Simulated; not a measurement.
# Sensitivity of the G0W0 gap of TiO2 (Rutile)

Aim: change settings of a G0W0 run on TiO2 (Rutile) and see what moves.

Method: G0W0 on PBE, plane waves, PAW; PAW set soft_1.

### Step 1. The structure

It takes space group P4_2/mnm (No. 136, tetragonal). The conventional cell has a = 4.592 Å, b = 4.592 Å, c = 2.957 Å, α = 90.00°, β = 90.00°, γ = 90.00°. Nearest to Ti lie 6 O at 1.95 to 1.98 Å. Nearest to O lie 3 Ti at 1.95 to 1.98 Å. Farther neighbours and most contacts between anions are not listed.

The cell and positions come from the Crystallography Open Database and are kept as given unless a step says otherwise.

### Step 2. The base run: 4×4×4 mesh, 141 empty bands, screening to 100 eV, PAW set soft_1 files

G0W0 replaces the xc potential by the self-energy, built once from these orbitals. Only a window of levels is corrected, while the sums run over the empty bands that the input names. This step takes PAW set soft_1 files.

Contents of input.yaml:

```yaml
crystal:
  lattice:
    - [4.5922, 0.0, 0.0]
    - [0.0, 4.5922, 0.0]
    - [0.0, 0.0, 2.9574]
  atoms:
    - { symbol: Ti, position: [0.0, 0.0, 0.0] }
    - { symbol: Ti, position: [0.5, 0.5, 0.5] }
    - { symbol: O, position: [0.30496, 0.30496, 0.0] }
    - { symbol: O, position: [0.19504, 0.80496, 0.5] }
    - { symbol: O, position: [0.69504, 0.69504, 0.0] }
    - { symbol: O, position: [0.80496, 0.19504, 0.5] }
kpoints:
  mp_grid: { grid: [4, 4, 4] }
hamiltonian:
  xc: pbe
  pseudopotentials: { kind: paw, paw: { folder: soft_1 } }
scf:
  occupations: { method: fixed }
gw:
  n_empty_bands: 141
  ecut_chi: 100
  qp_bands: [v2, c2]
  qp_kpoints: band_edges
  screening: { model: contour_deformation }
```

The run is started by

```sh
$ dft run input.yaml --threads 2 --pin off --max-ram 73728MiB --backend cuda --events-out ev --progress --plain --runs-dir out --devices 1 --max-vram 13GiB
```

Numbers of over 12 decimals in the logs are rounded to 6 here.

The log of the run:

```text
GPUs: using 1 of 1 available (devices: 1).
Engine: dft, x86_64-unknown-linux-gnu
Pseudopotentials: kind: paw
Pseudopotential: Ti, paw, valence charge 12, recommended cutoff 420 eV (normal), soft_1/Ti.paw
Pseudopotential: O, paw, valence charge 6, recommended cutoff 420 eV (normal), soft_1/O.paw
Functional definition: PBE
  parameter kappa = 0.804
  parameter beta = 0.066725
  exchange = pbe_x(kappa = kappa, mu = beta*pi^2/3)
  correlation = pbe_c(beta = beta)
device memory: the entry about to start is reckoned to put 0.8 GiB on a device that reports 35.6 GiB free (of which the cap on the GPU budget leaves the run 13.0 GiB)
GPU FFT provider: cuFFT
GPU libraries: cuBLAS 13.8.2, cuFFT 12.4.0, cuSOLVER 12.3.4
Crystal: 6 atoms, lattice volume = 62.367 Å³
Basis set: ecut = 420 eV, 1217 PW (Γ)
Bands: 30, of which v1, the nominal top of the filled ones, is band 24 counted from 1 (23 counted from 0)
Symmetry: 16 space group operations
Space group: P42/mnm (ITA 136), of the structure as read, at distance tolerance 4.0e-5 Å
k-points: 18 of 64
Non-local potential: Ti, projectors of the file, l = 0: 3, l = 1: 2, l = 2: 3, l = 3: 1
Non-local potential: O, projectors of the file, l = 0: 2, l = 1: 2, l = 2: 1
PAW form: soft (Blöchl's): semilocal exchange-correlation on the pseudo side does not see the compensation charge
PAW one-centre angular grid: Ti, 590 points (default); XC on 64 Gauss nodes
PAW one-centre angular grid: O, 110 points (default); XC on 64 Gauss nodes
Initial density: superposition of atomic densities (chi_scale 0.1, normalization cell, long waves kept (reshape's long-wave potential 0.00 eV rms))
Initial wavefunctions: pseudopotential atomic-orbital guess
GPU buffer pool allocated for 20480 grid points (all kernels)
GPU transforms: local potential and band sums: pruned to the plane-wave sphere, on 32×32×20
Functional: x = pbe(κ = 0.804, μ = 0.219515), c = pbe(β = 0.066725)
SCF iter   1: F=—  HF=-7277.513915 eV  |F-HF|=—  |Δ(HF+E_count)|=         —  Δρ=6.60e-2  dr2=2.64e0  ethr=3.10e-3  ⟨swp⟩=4.1  Hψ=1721  notcnv=0  defer=50
preconditioner: auto → Resta (q_TF=auto, 2.612 Å⁻¹)  ε∞=8.5  [insulator: Δε(μ)=2.158 eV  Ē_g=9.708 eV  n_scr=18 (ndim 8)  ℏωp=26.6 eV  f_vac=0.000  ε∞_Penn≈8.5]
SCF iter   2: F=—  HF=-7277.317783 eV  |F-HF|=—  |Δ(HF+E_count)|=   1.96e-1  Δρ=3.85e-2  dr2=7.38e-1  ethr=3.10e-3  ⟨swp⟩=2.1  Hψ=953  notcnv=0  defer=36
SCF iter   3: F=—  HF=-7277.281653 eV  |F-HF|=—  |Δ(HF+E_count)|=   3.61e-2  Δρ=2.29e-2  dr2=3.39e-1  ethr=1.54e-3  ⟨swp⟩=2.0  Hψ=824  notcnv=0  defer=41
SCF iter   4: F=—  HF=-7277.270847 eV  |F-HF|=—  |Δ(HF+E_count)|=   1.08e-2  Δρ=4.91e-3  dr2=1.40e-2  ethr=7.06e-4  ⟨swp⟩=2.8  Hψ=1029  notcnv=0  defer=29
[...]
E_xc         = -520.811120
  E_vxc        = -659.171013  (∫ρ·V_xc dr)
  E_paw        = -2730.072885  (= ΣΔE_a)
  E_vpaw       = -512.654845  (= ΣTr[D̂ρ^β])
  E_aug_tail   = 0.002929  (compensation charges beyond the density's cutoff)
  E_ewald      = -3597.094824
  E_smearing   = -0.000000  (= −TS)
  E_closure    = -0.000000  (closes the sum)
  Σ components = -7277.279843   (vs F -7277.279843, Δ=0.00e0)
--- Band table (eV; the first three rows and the last of 18) ---
  k-point 0: bands = [... 20 lower, 8.3824, 8.6410, 8.6410, 9.0712, 10.9662, 11.2760, 11.4978, 11.5890, ... 2 higher]
  k-point 1: bands = [... 20 lower, 7.2986, 7.6037, 7.6037, 8.6092, 11.3173, 11.6462, 11.9241, 12.2275, ... 2 higher]
  k-point 2: bands = [... 20 lower, 6.7144, 6.7144, 7.6506, 7.6506, 12.0554, 12.0554, 12.2526, 12.2526, ... 2 higher]
  k-point 17: bands = [... 20 lower, 7.7971, 7.7971, 8.4049, 8.4049, 11.6817, 11.6817, 12.2981, 12.2981, ... 2 higher]
--- G₀W₀: contour deformation, 6 samples at zero and on the imaginary axis and 1 off it, 64 q-points, 141 empty bands' worth ---
  eigenvalues of the whole cell's RPA ε∞ on this k-mesh (on a slab, of 1 + 4πα/V) = 7.3067, 7.3067, 9.1174; static W/v taken at q = 0 is 0.121518
  bands read: the sum over 165 bands ends inside a degenerate multiplet in 11 slots, whose members it reads at an even weight; the widest, k=2: bands 165 to 166 (counted from 1) at 1/2 each
  gw.qp_kpoints: band_edges: 14 of 18 stored k-points solved, in 1 pass; an edge of the gap read off the rows below is read off those points alone
    valence top: of the k-points left out ik 7 came nearest to being solved in a further pass, in band 24 (counted from 1, as in the quasiparticle table): it holds the edge there only if its correction is more favourable than any solved in that band by at least 0.843 eV; those differ by 0.140 eV
    conduction bottom: of the k-points left out ik 5 came nearest to being solved in a further pass, in band 26 (counted from 1, as in the quasiparticle table): it holds the edge there only if its correction is more favourable than any solved in that band by at least 0.522 eV; those differ by 0.154 eV
    ik  band        ε_KS         Σx   Σc(E_QP)       V_xc       Z   E_QP_lin       E_QP  E_QP is
     0    23      8.6410   -26.2010     4.6086   -21.5703  0.7200     8.6189     8.6189  root
     0    24      9.0712   -26.1163     4.7754   -21.3290  0.7086     9.0592     9.0593  root
     0    25     10.9662   -13.3537    -6.9632   -21.7083  0.7191    12.4081    12.3575  root
     0    26     11.2760   -13.3679    -6.6575   -21.3217  0.7202    12.6160    12.5723  root
     1    23      7.6037   -25.2849     4.2369   -21.0250  0.7150     7.5807     7.5807  root
     1    24      8.6092   -25.5036     4.9060   -20.5165  0.7043     8.5281     8.5283  root
     1    25     11.3173   -13.4437    -7.1232   -21.8917  0.7075    12.6923    12.6421  root
     1    26     11.6462   -13.9505    -7.1147   -22.4896  0.7116    13.1285    13.0706  root
[...]
17    23      8.4049   -26.2457     4.8296   -21.3387  0.7137     8.3274     8.3276  root
    17    24      8.4049   -26.2457     4.8296   -21.3387  0.7137     8.3274     8.3276  root
    17    25     11.6817   -13.8504    -6.8446   -21.9685  0.7015    13.0039    12.9552  root
    17    26     11.6817   -13.8504    -6.8446   -21.9685  0.7015    13.0039    12.9552  root
[key lines of the parts left out:]
SCF converged after 9 iterations
Free energy (F): -7277.279843 eV
Fermi energy:    9.071151 eV
```

Wall time 11 s (1 × NVIDIA H100 80GB HBM3 (shared by 6 runs) with 2 threads of AMD EPYC 7R13 (Zen 3), shared host); peak memory 1.1 GiB.

In the SCF lines HF is the Harris–Foulkes energy and dr2 the Hartree energy of the density residual, in eV; the loop may stop once dr2 is under the threshold and the program's other checks hold. Hψ counts applications of the Hamiltonian.

This step gave:

| Item | Value |
| --- | --- |
| bands summed | 165 |
| RPA ε∞ on this mesh (eigenvalues) | 7.307, 7.307, 9.117 |
| plane waves in the screening matrix | 145 |
| q-points in the mesh | 64 |
| G0W0 gap on the mesh | 3.233 eV |
| k of the valence top | 0, 0, 0 |
| k of the conduction bottom | 0, -0.5, -0.5 |
| starting gap on the mesh | 1.895 eV |
| Z at the valence top | 0.7086 |
| Z at the conduction bottom | 0.7190 |
| least direct G0W0 gap on the computed points | 3.298 eV |

The gap on the mesh goes from 1.90 eV to 3.23 eV, a correction of +1.34 eV, though a band edge has moved to another state.

### Step 3. Variant: potentials

Other atomic data (norm-conserving) test the pseudisation: the cutoff goes from 420 to 1240 eV, with the same valence electrons.

This step: G0W0 on PBE, plane waves, norm-conserving pseudopotentials.

input.yaml, as its differences from that of step 2:

```diff
@@ -16,3 +16,3 @@
   xc: pbe
-  pseudopotentials: { kind: paw, paw: { folder: soft_1 } }
+  pseudopotentials: { kind: nc }
 scf:
```

The log of the run:

```text
GPUs: using 1 of 1 available (devices: 1).
[...]
GPU FFT provider: cuFFT
GPU libraries: cuBLAS 13.8.2, cuFFT 12.4.0, cuSOLVER 12.3.4
Crystal: 6 atoms, lattice volume = 62.367 Å³
Basis set: ecut = 1240 eV, 6225 PW (Γ)
Bands: 30, of which v1, the nominal top of the filled ones, is band 24 counted from 1 (23 counted from 0)
[... 1 set-up line as in the run before ...]
[...]
k-points: 18 of 64
[...]
GPU buffer pool allocated for 104976 grid points (all kernels)
[...]
SCF iter   1: F=—  HF=-5102.389973 eV  |F-HF|=—  |Δ(HF+E_count)|=         —  Δρ=7.05e-2  dr2=2.78e0  ethr=3.10e-3  ⟨swp⟩=5.1  Hψ=2217  notcnv=0  defer=51
[...]
SCF iter   8: F=-5101.845709 eV  HF=-5101.845709 eV  |F-HF|=6.91e-9  |Δ(HF+E_count)|=   1.86e-6  Δρ=1.72e-5  dr2=9.29e-8  ethr=2.08e-10  ⟨swp⟩=11.1  Hψ=2822  notcnv=0
SCF 1 converged in 8 iterations: F = -5101.845709 eV  dr2 = 9.29e-8
[...]
0    23      8.6837   -26.2113     4.6105   -21.5628  0.7198     8.6456     8.6457  root
     0    24      9.1289   -26.1279     4.7706   -21.3312  0.7087     9.1027     9.1027  root
     0    25     11.0193   -13.3202    -6.9522   -21.6687  0.7195    12.4666    12.4156  root
     0    26     11.3274   -13.3372    -6.6459   -21.2814  0.7207    12.6694    12.6256  root
     1    23      7.6509   -25.2865     4.2388   -21.0123  0.7149     7.6154     7.6154  root
     1    24      8.6637   -25.5132     4.9017   -20.5166  0.7044     8.5686     8.5688  root
     1    25     11.3742   -13.4151    -7.1105   -21.8551  0.7079    12.7543    12.7037  root
     1    26     11.7037   -13.9192    -7.1037   -22.4502  0.7120    13.1892    13.1309  root
[...]
17    23      8.4564   -26.2563     4.8280   -21.3360  0.7137     8.3639     8.3642  root
    17    24      8.4564   -26.2563     4.8280   -21.3360  0.7137     8.3639     8.3642  root
    17    25     11.7375   -13.8206    -6.8340   -21.9314  0.7019    13.0633    13.0143  root
    17    26     11.7375   -13.8206    -6.8340   -21.9314  0.7019    13.0633    13.0143  root
[key lines of the parts left out:]
SCF converged after 8 iterations
Free energy (F): -5101.845709 eV
Fermi energy:    9.128877 eV
```

Elapsed: 14 s, on 1 × NVIDIA H100 80GB HBM3 (shared by 6 runs) with 2 threads; peak memory 1.5 GiB; 15 s of CPU time.

The G0W0 gap on the mesh is 3.248 eV.

Against the base:

```tsv
setting	base	variant
files	PAW set soft_1	norm-conserving
```

```tsv
quantity	variant	base
starting gap on the mesh	1.890	1.895
G0W0 gap on the mesh	3.248	3.233
least direct G0W0 gap on the computed points	3.313	3.298
Z at the valence top	0.709	0.709
Z at the conduction bottom	0.719	0.719
```

### Step 4. Variant: potentials

This step: G0W0 on PBE, plane waves, PAW.

input.yaml, as its differences from that of step 3:

```diff
@@ -16,3 +16,3 @@
   xc: pbe
-  pseudopotentials: { kind: nc }
+  pseudopotentials: { kind: paw, source: dft }
 scf:
```

The log of the run:

```text
GPUs: using 1 of 1 available (devices: 1).
[...]
GPU FFT provider: cuFFT
GPU libraries: cuBLAS 13.8.2, cuFFT 12.4.0, cuSOLVER 12.3.4
Crystal: 6 atoms, lattice volume = 62.367 Å³
Basis set: ecut = 930 eV, 4027 PW (Γ)
Bands: 30, of which v1, the nominal top of the filled ones, is band 24 counted from 1 (23 counted from 0)
[... 1 set-up line as in the run before ...]
[...]
k-points: 18 of 64
[...]
GPU buffer pool allocated for 104976 grid points (all kernels)
[...]
SCF iter   1: F=—  HF=-7280.260885 eV  |F-HF|=—  |Δ(HF+E_count)|=         —  Δρ=1.40e-1  dr2=1.37e1  ethr=3.10e-3  ⟨swp⟩=4.5  Hψ=1810  notcnv=0  defer=44
[...]
SCF iter  10: F=-7277.452416 eV  HF=-7277.452416 eV  |F-HF|=1.10e-10  |Δ(HF+E_count)|=   5.72e-9  Δρ=9.50e-7  dr2=2.95e-10  ethr=2.08e-10  ⟨swp⟩=7.7  Hψ=1554  notcnv=0
SCF 1 converged in 10 iterations: F = -7277.452416 eV  dr2 = 2.95e-10
[...]
0    23      8.6320   -26.1906     4.6004   -21.5570  0.7198     8.5989     8.5989  root
     0    24      9.0737   -26.1117     4.7631   -21.3260  0.7086     9.0512     9.0512  root
     0    25     10.9578   -13.3428    -6.9644   -21.6942  0.7192    12.3951    12.3449  root
     0    26     11.2683   -13.3575    -6.6590   -21.3069  0.7203    12.6019    12.5587  root
     1    23      7.5981   -25.2774     4.2302   -21.0148  0.7149     7.5656     7.5656  root
     1    24      8.6081   -25.4968     4.8956   -20.5100  0.7043     8.5167     8.5169  root
     1    25     11.3115   -13.4394    -7.1231   -21.8827  0.7075    12.6816    12.6317  root
     1    26     11.6415   -13.9421    -7.1160   -22.4769  0.7117    13.1177    13.0602  root
[...]
17    23      8.4030   -26.2376     4.8206   -21.3290  0.7136     8.3149     8.3151  root
    17    24      8.4030   -26.2376     4.8206   -21.3290  0.7136     8.3149     8.3151  root
    17    25     11.6751   -13.8424    -6.8458   -21.9566  0.7015    12.9918    12.9435  root
    17    26     11.6751   -13.8424    -6.8458   -21.9566  0.7015    12.9918    12.9435  root
[key lines of the parts left out:]
SCF converged after 10 iterations
Free energy (F): -7277.452416 eV
Fermi energy:    9.073721 eV
```

Elapsed: 13 s, on 1 × NVIDIA H100 80GB HBM3 (shared by 6 runs) with 2 threads; peak memory 1.3 GiB.

The G0W0 gap on the mesh is 3.229 eV.

Against the base:

```tsv
setting	base	variant
files	PAW set soft_1	hard PAW
```

```tsv
quantity	variant	base
starting gap on the mesh	1.884	1.895
G0W0 gap on the mesh	3.229	3.233
least direct G0W0 gap on the computed points	3.294	3.298
Z at the valence top	0.709	0.709
Z at the conduction bottom	0.719	0.719
```

### Step 5. Variant: frequency model

A plasmon pole stands in for the full frequency dependence of the screening; this run shows what that costs in accuracy.

This step: G0W0 on PBE, plane waves, PAW; PAW set soft_1.

input.yaml, as its differences from that of step 4:

```diff
@@ -16,3 +16,3 @@
   xc: pbe
-  pseudopotentials: { kind: paw, source: dft }
+  pseudopotentials: { kind: paw, paw: { folder: soft_1 } }
 scf:
@@ -24,2 +24,2 @@
   qp_kpoints: band_edges
-  screening: { model: contour_deformation }
+  screening: { model: godby_needs }
```

The log of the run:

```text
GPUs: using 1 of 1 available (devices: 1).
[...]
GPU FFT provider: cuFFT
GPU libraries: cuBLAS 13.8.2, cuFFT 12.4.0, cuSOLVER 12.3.4
Crystal: 6 atoms, lattice volume = 62.367 Å³
Basis set: ecut = 420 eV, 1217 PW (Γ)
Bands: 30, of which v1, the nominal top of the filled ones, is band 24 counted from 1 (23 counted from 0)
[... 1 set-up line as in the run before ...]
[...]
k-points: 18 of 64
[...]
GPU buffer pool allocated for 20480 grid points (all kernels)
[...]
SCF iter   1: F=—  HF=-7277.513915 eV  |F-HF|=—  |Δ(HF+E_count)|=         —  Δρ=6.60e-2  dr2=2.64e0  ethr=3.10e-3  ⟨swp⟩=4.1  Hψ=1721  notcnv=0  defer=50
[...]
SCF iter   9: F=-7277.279843 eV  HF=-7277.279843 eV  |F-HF|=4.91e-11  |Δ(HF+E_count)|=   5.19e-8  Δρ=2.51e-6  dr2=3.14e-9  ethr=2.08e-10  ⟨swp⟩=6.9  Hψ=1529  notcnv=0
SCF 1 converged in 9 iterations: F = -7277.279843 eV  dr2 = 3.14e-9
[...]
0    23      8.6410   -26.2010     4.6893   -21.5703  0.7728     8.6996     8.6997  root
     0    24      9.0712   -26.1163     4.8557   -21.3290  0.7667     9.1396     9.1396  root
     0    25     10.9662   -13.3537    -6.8714   -21.7083  0.7782    12.4624    12.4493  root
     0    26     11.2760   -13.3679    -6.5530   -21.3217  0.7808    12.6902    12.6767  root
     1    23      7.6037   -25.2849     4.2614   -21.0250  0.7752     7.6052     7.6052  root
     1    24      8.6092   -25.5036     4.9597   -20.5165  0.7683     8.5819     8.5819  root
     1    25     11.3173   -13.4437    -7.0024   -21.8917  0.7733    12.7780    12.7629  root
     1    26     11.6462   -13.9505    -6.9645   -22.4896  0.7760    13.2305    13.2209  root
[...]
17    23      8.4049   -26.2457     4.8894   -21.3387  0.7712     8.3873     8.3873  root
    17    24      8.4049   -26.2457     4.8894   -21.3387  0.7712     8.3873     8.3873  root
    17    25     11.6817   -13.8504    -6.6834   -21.9685  0.7715    13.1269    13.1164  root
    17    26     11.6817   -13.8504    -6.6834   -21.9685  0.7715    13.1269    13.1164  root
[key lines of the parts left out:]
SCF converged after 9 iterations
Free energy (F): -7277.279843 eV
Fermi energy:    9.071151 eV
```

It took 14 s on 1 × NVIDIA H100 80GB HBM3 (shared by 6 runs) with 2 threads; peak memory 1.2 GiB; 15 s of CPU time.

The G0W0 gap on the mesh is 3.233 eV.

Against the base:

```tsv
setting	base	variant
frequency model	contour deformation	plasmon pole
```

```tsv
quantity	variant	base
starting gap on the mesh	1.895	1.895
G0W0 gap on the mesh	3.233	3.233
least direct G0W0 gap on the computed points	3.310	3.298
Z at the valence top	0.767	0.709
Z at the conduction bottom	0.778	0.719
```

### Step 6. Outcome

```json
{
 "base": "3.23 eV, 11 s",
 "potentials": "3.23 eV, 13 s",
 "frequency model": "3.23 eV, 14 s"
}
```

Potentials: the gap moves by +0.01 eV (the plane-wave cutoff goes from 420 to 1240 eV). Potentials: the gap moves by −0.004 eV (the plane-wave cutoff goes from 420 to 930 eV). Frequency model: the gap moves by −0.0002 eV. All runs here use a coarse mesh and modest cutoffs; they test settings and are not final values. The 4×4×4 mesh is coarse for this cell (its supercell is 12 Å along the shortest edge). The RPA ε∞ on it, from the PBE start, is 7.31 and 9.12; such meshes misread the long-range screening, most where the gap is narrow.

[Paths, hosts, dates, memory and timing lines, banners, echoed tables and standing remarks are left out of the program output.]

[Logs are printed without paths, hosts, clocks, repeated set-up lines and the standing remarks that a program may print on its own settings, such as how far it seeks lower states.]

[Runs of the session that timed out or met a known fault of the program may be left out.]

[Cells called generated may have been cut or substituted from an entry of the Crystallography Open Database or the Materials Project.]

[Hosts, paths, dates, database ids (printed as entryN), source tags and the programs' standing remarks are cut or masked in the printed files.]
